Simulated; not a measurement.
# Preparing K2S (Fm-3m) as a host crystal

Before any defect goes in: K2S (Fm-3m) at rest, and how it screens a charge.

Method: plane-wave PAW DFT, PBE; relaxation of the host's cell and atoms; PAW set soft_1, in the first sound run; inputs show where later runs differ.

## 1. Set-up

Symmetry: Fm-3m, No. 225, cubic system. The conventional cell has a = 7.414 Å, b = 7.414 Å, c = 7.414 Å, α = 90.00°, β = 90.00°, γ = 90.00°. Nearest to K lie 4 S at 3.21 Å. S has 8 K at 3.21 Å nearest. Farther neighbours and most contacts between anions are not listed.

## 2. Host cell relaxation

Lattice and positions are set free, within the symmetry that the program keeps.

Contents of cell/input.yaml:

```yaml
crystal:
  lattice:
    - [0.0, 3.7069395, 3.7069395]
    - [3.7069395, 0.0, 3.7069395]
    - [3.7069395, 3.7069395, 0.0]
  atoms:
    - { symbol: K, position: [0.75, 0.75, 0.75] }
    - { symbol: K, position: [0.25, 0.25, 0.25] }
    - { symbol: S, position: [0.0, 0.0, 0.0] }
basis:
  ecutwfc: 420
  xc_grid: 2
hamiltonian:
  xc: pbe
  pseudopotentials: { kind: paw, paw: { folder: soft_1 } }
kpoints:
  mp_grid: { grid: [7, 7, 7] }
scf:
  occupations: { method: fixed }
  max_iter: 100
relax:
  f_tol: 0.005
  max_steps: 60
  cell: {}
output:
  forces: true
  stress: true
checkpoint:
  write: "../cell.run"
  compress: false
  write_wavefunctions: false
  write_every: 100000
```

Command:

```console
> dft run input.yaml --threads 4 --pin off --max-ram 17899MiB --backend cpu --events-out ev --progress --plain --runs-dir out
```

Numbers of over 12 decimals in the logs are rounded to 6 here.

Log:

```text
[... repeated set-up lines and file paths are left out, and long positions are rounded to six places ...]
Engine: dft, aarch64-unknown-linux-gnu
Pseudopotentials: kind: paw
Pseudopotential: K, paw, valence charge 9, recommended cutoff 420 eV (normal), soft_1/K.paw
Pseudopotential: S, paw, valence charge 6, recommended cutoff 420 eV (normal), soft_1/S.paw
Functional definition: PBE
  parameter kappa = 0.804
  parameter beta = 0.066725
  exchange = pbe_x(kappa = kappa, mu = beta*pi^2/3)
  correlation = pbe_c(beta = beta)
Crystal: 3 atoms, lattice volume = 101.877 Å³
Basis set: ecut = 420 eV, 1989 PW (Γ), exchange–correlation on 72×72×72 points (8 copies of the dense FFT grid, shifted against one another)
Bands: 16, of which v1, the nominal top of the filled ones, is band 12 counted from 1 (11 counted from 0)
Symmetry: 48 space group operations
Space group: Fm-3m (ITA 225), of the structure as read, at distance tolerance 4.7e-5 Å
k-points: 20 of 343
Non-local potential: K, projectors of the file, l = 0: 3, l = 1: 2, l = 2: 2
Non-local potential: S, projectors of the file, l = 0: 2, l = 1: 2, l = 2: 1
PAW form: soft (Blöchl's): semilocal exchange-correlation on the pseudo side does not see the compensation charge
PAW one-centre angular grid: K, 110 points (default); XC on 64 Gauss nodes
PAW one-centre angular grid: S, 110 points (default); XC on 64 Gauss nodes
Initial density: superposition of atomic densities (chi_scale 0.1, normalization cell, long waves kept (reshape's long-wave potential 0.00 eV rms))
Initial wavefunctions: pseudopotential atomic-orbital guess
Functional: x = pbe(κ = 0.804, μ = 0.219515), c = pbe(β = 0.066725)
SCF iter   1: F=—  HF=-3980.989155 eV  |F-HF|=—  |Δ(HF+E_count)|=         —  Δρ=2.08e-2  dr2=6.43e-1  ethr=3.10e-3  ⟨swp⟩=4.6  Hψ=1485  notcnv=0  defer=32
preconditioner: auto → none  [insulator: Δε(μ)=2.284 eV  Ē_g=14.254 eV  n_scr=14 (ndim 8)  ℏωp=16.5 eV  f_vac=0.000  ε∞_Penn≈2.3]
SCF iter   2: F=—  HF=-3980.837748 eV  |F-HF|=—  |Δ(HF+E_count)|=   1.51e-1  Δρ=7.53e-3  dr2=8.88e-2  ethr=2.68e-3  ⟨swp⟩=3.0  Hψ=704  notcnv=0  defer=16
SCF iter   3: F=—  HF=-3980.854649 eV  |F-HF|=—  |Δ(HF+E_count)|=   1.69e-2  Δρ=1.74e-3  dr2=4.54e-3  ethr=3.70e-4  ⟨swp⟩=3.0  Hψ=444  notcnv=0  defer=36
SCF iter   4: F=—  HF=-3980.858774 eV  |F-HF|=—  |Δ(HF+E_count)|=   4.12e-3  Δρ=2.37e-4  dr2=8.85e-5  ethr=1.89e-5  ⟨swp⟩=4.2  Hψ=588  notcnv=0  defer=38
SCF iter   5: F=—  HF=-3980.858876 eV  |F-HF|=—  |Δ(HF+E_count)|=   1.02e-4  Δρ=1.75e-4  dr2=5.89e-5  ethr=3.69e-7  ⟨swp⟩=2.7  Hψ=556  notcnv=0  defer=35
SCF iter   6: F=—  HF=-3980.858872 eV  |F-HF|=—  |Δ(HF+E_count)|=   3.36e-6  Δρ=3.72e-5  dr2=2.97e-6  ethr=2.45e-7  ⟨swp⟩=2.0  Hψ=405  notcnv=0  defer=37
SCF iter   7: F=-3980.858872 eV  HF=-3980.858872 eV  |F-HF|=3.90e-8  |Δ(HF+E_count)|=   2.65e-7  Δρ=2.60e-6  dr2=8.09e-9  ethr=4.17e-10  ⟨swp⟩=3.6  Hψ=1258  notcnv=0
SCF 1 converged in 7 iterations: F = -3980.858872 eV  dr2 = 8.09e-9
  greatest PAW one-centre occupation: 0.988 electrons in one spin orbital (limit 2), on the K atom at site 1 (counted from 0), in its partial waves of l = 0
relax step   1: F+E_penalty+E_count = -3980.85887193 eV  Δ(F+E_penalty+E_count) = +0.000e0 eV  max|allowed force component| = 1.234e-17 eV/Å  Δτ_max = 0.0000 Å  P = +0.379 GPa  Ω = 101.877 Å³  (7 SCF iters, dr2 threshold 1.00e-7 eV, accepted)
[... the SCF cycles and remarks between the steps are left out from here to the last step ...]
relax step   2: F+E_penalty+E_count = -3980.86075197 eV  Δ(F+E_penalty+E_count) = -1.880e-3 eV  max|allowed force component| = 5.243e-17 eV/Å  Δτ_max = 0.0000 Å  P = +0.166 GPa  Ω = 102.998 Å³  energy of the carried Pulay correction = -1.880e-5 eV  (4 SCF iters, dr2 threshold 3.00e-7 eV, accepted)
relax step   3: F+E_penalty+E_count = -3980.86121002 eV  Δ(F+E_penalty+E_count) = -4.580e-4 eV  max|allowed force component| = 2.236e-17 eV/Å  Δτ_max = 0.0000 Å  P = +0.006 GPa  Ω = 103.886 Å³  energy of the carried Pulay correction = -3.353e-5 eV  (4 SCF iters, dr2 threshold 6.85e-8 eV, accepted)
Initial wavefunctions: pseudopotential atomic-orbital guess (no wavefunctions were taken with the density)
iter 1 solved again at ethr=2.02e-7 eV; its pass at ethr=3.10e-3 eV (dr2=4.85e-5 eV) is discarded
SCF iter   1: F=—  HF=-3980.861254 eV  |F-HF|=—  |Δ(HF+E_count)|=         —  Δρ=1.30e-5  dr2=8.42e-8  ethr=2.02e-7  ⟨swp⟩=3.0  Hψ=2451  notcnv=0  defer=37
SCF iter   2: F=—  HF=-3980.861244 eV  |F-HF|=—  |Δ(HF+E_count)|=   1.01e-5  Δρ=6.07e-6  dr2=2.75e-8  ethr=3.51e-10  ⟨swp⟩=2.1  Hψ=562  notcnv=0  defer=33
SCF iter   3: F=—  HF=-3980.861244 eV  |F-HF|=—  |Δ(HF+E_count)|=   3.27e-7  Δρ=3.55e-6  dr2=5.62e-9  ethr=1.15e-10  ⟨swp⟩=2.0  Hψ=400  notcnv=0  defer=33
SCF iter   4: F=—  HF=-3980.861244 eV  |F-HF|=—  |Δ(HF+E_count)|=   1.37e-7  Δρ=1.54e-6  dr2=1.18e-9  ethr=2.34e-11  ⟨swp⟩=2.0  Hψ=383  notcnv=0  defer=33
SCF iter   5: F=—  HF=-3980.861244 eV  |F-HF|=—  |Δ(HF+E_count)|=   3.15e-8  Δρ=2.86e-7  dr2=8.10e-11  ethr=4.92e-12  ⟨swp⟩=2.4  Hψ=528  notcnv=0  defer=33
SCF iter   6: F=-3980.861244 eV  HF=-3980.861244 eV  |F-HF|=9.55e-12  |Δ(HF+E_count)|=  9.97e-10  Δρ=3.29e-8  dr2=9.21e-13  ethr=1.00e-12  ⟨swp⟩=6.8  Hψ=1378  notcnv=0
SCF 4 converged in 6 iterations: F = -3980.861244 eV  dr2 = 9.21e-13
relax step   4: F+E_penalty+E_count = -3980.86124415 eV  Δ(F+E_penalty+E_count) = -3.413e-5 eV  max|allowed force component| = 2.082e-17 eV/Å  Δτ_max = 0.0000 Å  P = +0.006 GPa  Ω = 103.886 Å³  stress off target by 6.04e-3 GPa  SCF on the basis re-selected at this cell (its energy is not comparable with the rows above)  (6 SCF iters)
basis re-selected at this cell: Δ(F+E_penalty+E_count) = -3.413e-5 eV, ΔP = +0.000 GPa vs the last step (what re-selecting the basis moved, of the pressure what is left beyond the Pulay correction that the steps carried, after the strain that the cell walked [...]
SCF converged after 6 iterations
Free energy (F): -3980.861244 eV
Harris-Foulkes:  -3980.861244 eV  (|F-HF|=9.55e-12)
Internal energy: -3980.861244 eV  (E = F + TS)
E sigma→0 (E₀):  -3980.861244 eV
Fermi energy:    2.465071 eV
--- Per-component energies (eV) ---
  E_band       = -231.077059
  E_kinetic    = 615.609888
  E_local      = -1395.672723  (includes V_loc(G=0)·N_el)
  E_nonlocal   = 59.707099
  E_hartree    = 486.147571
  E_xc         = -360.682907
  E_vxc        = -414.654160  (∫ρ·V_xc dr)
  E_paw        = -2172.643159  (= ΣΔE_a)
  E_vpaw       = -68.362295  (= ΣTr[D̂ρ^β])
  E_aug_tail   = -0.000009  (compensation charges beyond the density's cutoff)
  E_ewald      = -1213.327004
  E_smearing   = -0.000000  (= −TS)
  E_closure    = -0.000000  (closes the sum)
  Σ components = -3980.861244   (vs F -3980.861244, Δ=0.00e0)
--- Forces (eV/Å), atoms counted from 1 ---
  atom   1  K     -0.00000000    -0.00000000     0.00000000
  atom   2  K      0.00000000     0.00000000    -0.00000000
  atom   3  S     -0.00000000     0.00000000     0.00000000
  max |Σ_I F_I| component: 1.62e-17 eV/Å
--- Stress (GPa, compression-positive) ---
        0.006042      -0.000000      -0.000000
       -0.000000       0.006042      -0.000000
       -0.000000      -0.000000       0.006042
  P = ⅓ Tr σ = 0.0060 GPa (0.060 kbar)
--- Relaxed structure (3 steps of the walk, 3 accepted, 1 SCFs on fresh bases) ---
  F+E_penalty+E_count = -3980.86124415 eV   max|allowed force component| = 2.082e-17 eV/Å   (the final SCF, on the basis selected at the relaxed cell)
  cell:  # Å, volume = 103.8856 Å³
    - [0, 3.731142, 3.731142]
    - [3.731142, 0, 3.731142]
    - [3.731142, 3.731142, 0]
  atoms:
    - { symbol: K, position: [0.750000, 0.750000, 0.750000] }
    - { symbol: K, position: [0.250000, 0.250000, 0.250000] }
    - { symbol: S, position: [0, 0, 0] }
```

Wall time 1.9 s (4 threads of Arm Neoverse V1, shared host); peak memory 0.35 GiB; 6.4 s of CPU time.

Step by step:

| step | energy less that of the first step (eV) | largest force component (eV/Å) | pressure (GPa) | volume (Å³) |
| --- | --- | --- | --- | --- |
| 1 | 0.0000 | 0.0000 | 0.38 | 101.88 |
| 2 | -0.0019 | 0.0000 | 0.17 | 103.00 |
| 3 | -0.0023 | 0.0000 | 0.01 | 103.89 |
| 4* | -0.0024 | 0.0000 | 0.01 | 103.89 |

Relaxation steps marked * repeat the geometry before them on a plane-wave basis chosen anew for their cell, so energy and pressure can jump there.

Forces are held to the 48 operations that the run works with; a distortion that breaks them can't arise in this run.

| conventional cell, symmetrised | before | after | change |
| --- | --- | --- | --- |
| a (Å) | 7.414 | 7.462 | +0.7 % |
| b (Å) | 7.414 | 7.462 | +0.7 % |
| c (Å) | 7.414 | 7.462 | +0.7 % |
| volume (Å³/atom) | 33.96 | 34.63 | +2.0 % |

Final coordinates:

```xyz
3
Lattice="0.0000 3.7311 3.7311 3.7311 0.0000 3.7311 3.7311 3.7311 0.0000" Properties=species:S:1:pos:R:3 pbc="T T T"
K     5.5967    5.5967    5.5967
K     1.8656    1.8656    1.8656
S     0.0000    0.0000    0.0000
```

This step gave:

```
pressure : 0.006042 GPa
```

The relaxation ends with a pressure of 0.01 GPa.

## 3. Dielectric tensors of the host

The response to a uniform electric field gives the electronic dielectric tensor.

This step: plane-wave PAW DFPT, PBEsol; dielectric tensors, Born charges and zone-centre modes of the host; PAW set soft_1.

Contents of eps/input.yaml:

```yaml
crystal:
  lattice:
    - [0.0, 3.7311424242, 3.7311424242]
    - [3.7311424242, 0.0, 3.7311424242]
    - [3.7311424242, 3.7311424242, 0.0]
  atoms:
    - { symbol: K, position: [0.75, 0.75, 0.75] }
    - { symbol: K, position: [0.25, 0.25, 0.25] }
    - { symbol: S, position: [0.0, 0.0, 0.0] }
basis:
  ecutwfc: 420
hamiltonian:
  xc: pbesol
  pseudopotentials: { kind: paw, paw: { folder: soft_1 }, xc_functional: pbe }
kpoints:
  mp_grid: { grid: [6, 6, 6] }
scf:
  occupations: { method: fixed }
  max_iter: 100
phonons:
  method: dfpt
  dielectric: true
  rigid_motions: translations
```

Log:

```text
[...]
Crystal: 3 atoms, lattice volume = 103.886 Å³
Basis set: ecut = 420 eV, 2085 PW (Γ), exchange–correlation on 72×72×72 points (8 copies of the dense FFT grid, shifted against one another)
Bands: 16, of which v1, the nominal top of the filled ones, is band 12 counted from 1 (11 counted from 0)
Symmetry: 48 space group operations
k-points: 46 of 216 (irreducible under 4 space group operations, time reversal used)
[...]
SCF iter   1: F=—  HF=-3920.305910 eV  |F-HF|=—  |Δ(HF+E_count)|=         —  Δρ=2.02e-2  dr2=5.96e-1  ethr=3.10e-3  ⟨swp⟩=4.8  Hψ=3409  notcnv=0  defer=77
[...]
SCF iter   9: F=-3920.174791 eV  HF=-3920.174791 eV  |F-HF|=0.00e0  |Δ(HF+E_count)|=  5.28e-11  Δρ=3.55e-8  dr2=6.63e-13  ethr=1.00e-12  ⟨swp⟩=9.6  Hψ=4805  notcnv=0
SCF 1 converged in 9 iterations: F = -3920.174791 eV  dr2 = 6.63e-13
[...]
NSCF: frozen V_eff on 2 k-points
DFPT response loops at Γ: preconditioner auto → none (the input reference at scf.mixing.eps_inf says where Resta's filter doesn't serve); β = 0.50; Broyden in place of MSR1
── the response to a field inside a basis, on 6×6×6 k-points: an SCF that follows is theirs, and a resumed run solves both again ──
Bands: 13, of which v1, the nominal top of the filled ones, is band 12 counted from 1 (11 counted from 0)
k-points: 28 of 216 (irreducible under 12 space group operations)
[...]
Eigensolver: Dense (28 Hₖ)
SCF iter   1: F=—  HF=-3920.172289 eV  |F-HF|=—  |Δ(HF+E_count)|=         —  Δρ=3.50e-5  dr2=2.40e-7  ethr=1.00e-1
SCF iter   2: F=-3920.172290 eV  HF=-3920.172290 eV  |F-HF|=1.82e-7  |Δ(HF+E_count)|=   5.04e-7  Δρ=1.67e-5  dr2=4.43e-8  ethr=1.00e-9
SCF 1 converged in 2 iterations: F = -3920.172290 eV  dr2 = 4.43e-8
[...]
SCF converged after 9 iterations
Free energy (F): -3920.174791 eV
[...]
Internal energy: -3920.174791 eV  (E = F + TS)
E sigma→0 (E₀):  -3920.174791 eV
Fermi energy:    2.365231 eV
[...]
--- Band table (eV; the first three rows and the last of 46) ---
[...]
[... further k-points left out ...]
--- Phonons (Γ-DFPT): 2 representative perturbations + reference, on 46 of 216 k-points (Σ response iterations 6) ---
  k mesh reduced under 4 symmetry operations, with k and −k counted as one. Each operation leaves every solved perturbation unchanged. A smaller set is not considered because the run solves the response to a homogeneous field
  ASR residual: 8.154e-5 → 0.000e0 eV/Å²; symmetrization residual: 1.360e-6 eV/Å²
  ASR residual per site (eV/Å²): 5.54e-6 5.54e-6 8.15e-5
  Γ frequencies (cm⁻¹): 0.00 0.00 0.00 118.78 118.78 118.78 148.53 148.53 148.53
  ε∞ (high-frequency dielectric tensor):
        3.150989     0.000000     0.000000
        0.000000     3.150989     0.000000
        0.000000     0.000000     3.150989
  ε⁰ (static dielectric tensor: ions relaxed, cell fixed):
        6.747186    -0.000000     0.000000
       -0.000000     6.747186     0.000000
        0.000000     0.000000     6.747186
  ε⁰ − ε∞ (ionic part):
        3.596197    -0.000000     0.000000
       -0.000000     3.596197     0.000000
        0.000000     0.000000     3.596197
  softest optical mode at Γ: 118.78 cm⁻¹; the repairs (sum rule, projections) moved no ω² at Γ by more than (0.89 cm⁻¹)²
  Born effective charges Z* (e; rows j = field, columns β = displacement):
    site 0:
         0.97577    0.00000    0.00000
         0.00000    0.97577   -0.00000
         0.00000   -0.00000    0.97577
    site 1:
         0.97577    0.00000    0.00000
         0.00000    0.97577   -0.00000
        -0.00000    0.00000    0.97577
    site 2:
        -1.95154   -0.00000   -0.00000
        -0.00000   -1.95154    0.00000
         0.00000   -0.00000   -1.95154
  Z* charge neutrality: 1.393e-3 e pre-enforcement
  solved inside a basis spanned on kpoints, on 6×6×6 k-points, its susceptibility summed on 10×10×10: ε∞ is read to err by 7.0e-3, Z* by 1.0e-2 e (field_mesh: kpoints solves on kpoints); Z* is corrected for what the basis lacks
  optical modes at Γ without the LO–TO term, one row a degenerate level:
      ω (cm⁻¹)  modes    IR ((D/Å)²/amu)
        118.78      3             0.0000
        148.53      3            11.5928
  optical modes at Γ + LO–TO along q̂ = [1.0000, 0.0000, 0.0000]:
      ω (cm⁻¹)  modes    IR ((D/Å)²/amu)
        118.78      3             0.0000
        148.53      2             7.7286
        217.35      1             3.8643
  optical modes at Γ + LO–TO along q̂ = [0.0000, 1.0000, 0.0000]:
      ω (cm⁻¹)  modes    IR ((D/Å)²/amu)
        118.78      3             0.0000
        148.53      2             7.7286
        217.35      1             3.8643
  optical modes at Γ + LO–TO along q̂ = [0.0000, 0.0000, 1.0000]:
      ω (cm⁻¹)  modes    IR ((D/Å)²/amu)
        118.78      3             0.0000
        148.53      2             7.7286
        217.35      1             3.8643
```

The job ended after 17 s (4 threads; peak memory 0.62 GiB; 63 s of CPU time).

The column dr2 measures how far the density is from self-consistency, as an energy; F and HF (Harris–Foulkes) agree once it is small.

Electronic dielectric tensor:

```
3.15 0.00 0.00
0.00 3.15 0.00
0.00 0.00 3.15
```

Static dielectric tensor:

```
6.75 0.00 0.00
0.00 6.75 0.00
0.00 0.00 6.75
```

The electronic dielectric tensor is isotropic, 3.15. The static dielectric tensor is isotropic, 6.75.

(Continued in part 2 of 3.)

[Logs are printed without paths, hosts, clocks, repeated set-up lines and the standing remarks that a program may print on its own settings, such as how far it seeks lower states.]

[Hosts, paths, dates, database ids (printed as entryN), source tags and the programs' standing remarks are cut or masked in the printed files.]

[Runs of the host that timed out are not shown.]

[For some hosts the program warned that the k-mesh of the response run may be too coarse for force constants and the static dielectric constant; such warnings are not always shown.]
